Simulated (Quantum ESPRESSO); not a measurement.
# HfS2 (P-3m1): potentials for phonons, part 2 of 2

Wanted: the same phonon run on HfS2 (P-3m1) at several levels.

Quantum ESPRESSO 7.5; DFT LDA, scalar-relativistic, plane waves, PseudoDojo norm-conserving pseudopotentials.

So far, highest mode moved by the LO-TO term (cm⁻¹): step 7 (modes along a direction of q (1 0 0)) 300; step 8 (q direction 0×0×1) 327; step 9 (q direction 1×1×1) 320.

**12. Linear response at Γ, LDA, JTH PAW (continued)**

Born charge (rows field, columns displacement), before the sum rule (e), principal values of the symmetric part by kind of site:

| atom | atoms with these values | low | middle | high | mean |
| --- | --- | --- | --- | --- | --- |
| Hf1 | 1 | 2.14 | 7.03 | 7.03 | 5.40 |
| S2 | 2 | -3.57 | -3.57 | -1.08 | -2.74 |

In full for S2:

```
-3.57  0.00  0.00
 0.00 -3.57  0.00
 0.00  0.00 -1.08
```

The acoustic modes at Γ come out as far as 0.8 cm⁻¹ from zero, where they should vanish, a small numerical error; the Born charges miss their sum rule by 0.10 e, too much: mesh or cutoff is short for the field response.

**13. Modes with the sum rule, LDA, JTH PAW**

Contents of dynmat.in:

```
 &input
    fildyn='g.dyn',
    asr='crystal',
    fileig='dynmat.eig',
    lperm=.true.,
 /
```

The run is started by

```
$ dynmat.x -in dynmat.in > dynmat.out
```

It took 0.47 s on 1 thread of Arm Neoverse V2, shared host.

Numbers from this step:

* mean static dielectric constant: 33.51

Unit eigenvectors of the mass-weighted matrix after the sum rule; no LO-TO term. The modes at Γ (shares of kinetic energy by element, %):

| mode | frequency (cm⁻¹) | symmetry | Hf % | S % |
| --- | --- | --- | --- | --- |
| 1 | 0.0 | acoustic | 74 | 26 |
| 2 | 0.0 | acoustic | 74 | 26 |
| 3 | 0.0 | acoustic | 74 | 26 |
| 4 | 158.0 | Eu | 26 | 74 |
| 5 | 158.0 | Eu | 26 | 74 |
| 6 | 265.3 | Eg | 0 | 100 |
| 7 | 265.3 | Eg | 0 | 100 |
| 8 | 309.7 | A2u | 26 | 74 |
| 9 | 335.1 | A1g | 0 | 100 |

With LDA and JTH PAW the highest optical mode lies at 335 cm⁻¹, +0.1 % from the first level, in a cell 0.1 % larger.

**14. The ladder**

Crystal sum rule. Levels:

| functional | potentials | ecutwfc (Ry) | k mesh | volume (Å³/atom) | pressure (GPa) | gap (eV) | optical mode 1 (cm⁻¹) | optical mode 2 (cm⁻¹) | optical mode 3 (cm⁻¹) | optical mode 4 (cm⁻¹) | optical mode 5 (cm⁻¹) | optical mode 6 (cm⁻¹) | mean ε∞ | CPU time (s) |
| --- | --- | --- | --- | --- | --- | --- | --- | --- | --- | --- | --- | --- | --- | --- |
| LDA | PseudoDojo norm-conserving | 58 | 9x9x6 | 20.64 | -0.01 | 0.654 | 154.7 | 154.7 | 265 | 265 | 308.7 | 334.8 | 10.74 | 1882 |
| LDA | JTH PAW | 40 | 9x9x6 | 20.66 | 0 | 0.635 | 158 | 158 | 265.3 | 265.3 | 309.7 | 335.1 | 10.81 | 1395 |

**15. Outcome**

| Property | Result |
| --- | --- |
| space group after relaxation | P-3m1 |
| volume per atom | 20.6 Å³ |
| gap on the k-mesh | 0.654 eV |
| highest optical zone-centre mode (no LO-TO term) | 334.8 cm⁻¹ |
| lowest optical zone-centre mode | 154.7 cm⁻¹ |
| highest mode moved by the LO-TO term (probably not converged in the k mesh) | 326.8 cm⁻¹ |
| mean high-frequency dielectric constant (probably not converged in the k mesh) | 10.7 |
| largest Born charge in size (third of the trace) (probably not converged in the k mesh) | 5.41 e |
| mean static dielectric constant (probably not converged in the k mesh) | 34.5 |
| imaginary optical modes at the zone centre, first level (no q mesh in this session) | none |
| highest listed optical mode, LDA with PseudoDojo NC | 334.8 cm⁻¹ |
| highest listed optical mode, LDA with JTH PAW | 335.1 cm⁻¹ |

Counted from their means, the levels span 0.1 % in volume and 0.1 % in the highest listed mode, with one functional throughout. Left out of this account: PBE+D3(BJ) with GBRV ultrasoft, since it is gradient-corrected and no frozen-mode check or second program bears its response out; PBE with PseudoDojo NC, since it is gradient-corrected and no frozen-mode check or second program bears its response out; PBEsol with PseudoDojo NC, since it is gradient-corrected and no frozen-mode check or second program bears its response out; Wu-Cohen GGA with GBRV ultrasoft, since it is gradient-corrected and no frozen-mode check or second program bears its response out; vdW-DF-cx with GBRV ultrasoft, since it is gradient-corrected and no frozen-mode check or second program bears its response out. What is said of the levels holds for those shown. At the LDA level the optical modes of HfS2 (P-3m1) at the zone centre (no LO-TO term) run from 155 to 335 cm⁻¹. Along the directions run, the highest mode that the macroscopic field moves lies at 327 cm⁻¹. Lattice motion raises the mean dielectric constant from 10.74 to 34.49. The Born charges miss their sum rule by 0.099 e, a sign that the k mesh or the cutoff is short for the field response. ε∞, the Born charges and what follows from them are probably not converged in the k mesh. Of the 6 optical modes, 3 are infrared active alone and 3 are Raman active alone; inversion symmetry keeps the two sets apart. These are harmonic frequencies at zero temperature: anharmonic shifts and linewidths and thermal expansion are left out. Spin-orbit coupling is left out, which can matter for the heavy elements here. The structure comes from a database and need not be the phase that is stable at ambient conditions.

Computed beside measured:

```
                                      quantity  measured  LDA PseudoDojo norm-conserving, Quantum ESPRESSO  LDA JTH, Quantum ESPRESSO
                        lattice constant a (Å)      3.63                                    3.549 (-2.2 %)             3.553 (-2.1 %)
                        lattice constant c (Å)      5.86                                    5.675 (-3.2 %)             5.669 (-3.3 %)
             band gap (gap on the k-mesh) (eV)      1.96                                   0.65 (-1.31 eV)            0.60 (-1.36 eV)
     Raman mode, Eg (in-plane) at Gamma (cm⁻¹)     260.8                                      265 (+1.6 %)               265 (+1.7 %)
Raman mode, A1g (out-of-plane) at Gamma (cm⁻¹)     337.4                                      335 (-0.8 %)               335 (-0.7 %)
```

Measured values from pmc:9565717 (2022), arxiv:2210.12074 (2022) and arxiv:2212.05924 (2022).

Verdict: The lattice constant a is off by -2.2 % at LDA PseudoDojo norm-conserving, Quantum ESPRESSO: a clear miss. The lattice constant c is off by -3.2 % at LDA PseudoDojo norm-conserving, Quantum ESPRESSO: a clear miss. The band gap is off by -1.31 eV at LDA PseudoDojo norm-conserving, Quantum ESPRESSO. Local and semilocal functionals usually give gaps below the measured ones. The computed gap is read on a k-mesh, which can miss the band edges. Spin-orbit coupling, left out here, can change the gap with such heavy elements. Zero-point and thermal motion shift the measured gap. The Raman mode is off by +1.6 % at LDA PseudoDojo norm-conserving, Quantum ESPRESSO: good agreement. The Raman mode is off by -0.8 % at LDA PseudoDojo norm-conserving, Quantum ESPRESSO: good agreement. The grades are ours: good and fair within 0.7 and 1.5 % for the lattice constant a, 0.8 and 2 % for the lattice constant c and 3 and 7 % for the Raman mode. Zero-point motion and thermal expansion (measured at up to 300 K) are not in the computed lattice constants and Raman mode. Limits of convergence are named above.

[Host names and launcher messages were left out of these logs when they were recorded.]

[Logs are printed without paths, hosts, clocks, repeated set-up lines and the standing remarks that a program may print on its own settings, such as how far it seeks lower states.]

[Hosts, paths, dates, database ids (printed as entryN), source tags and the programs' standing remarks are cut or masked in the printed files.]
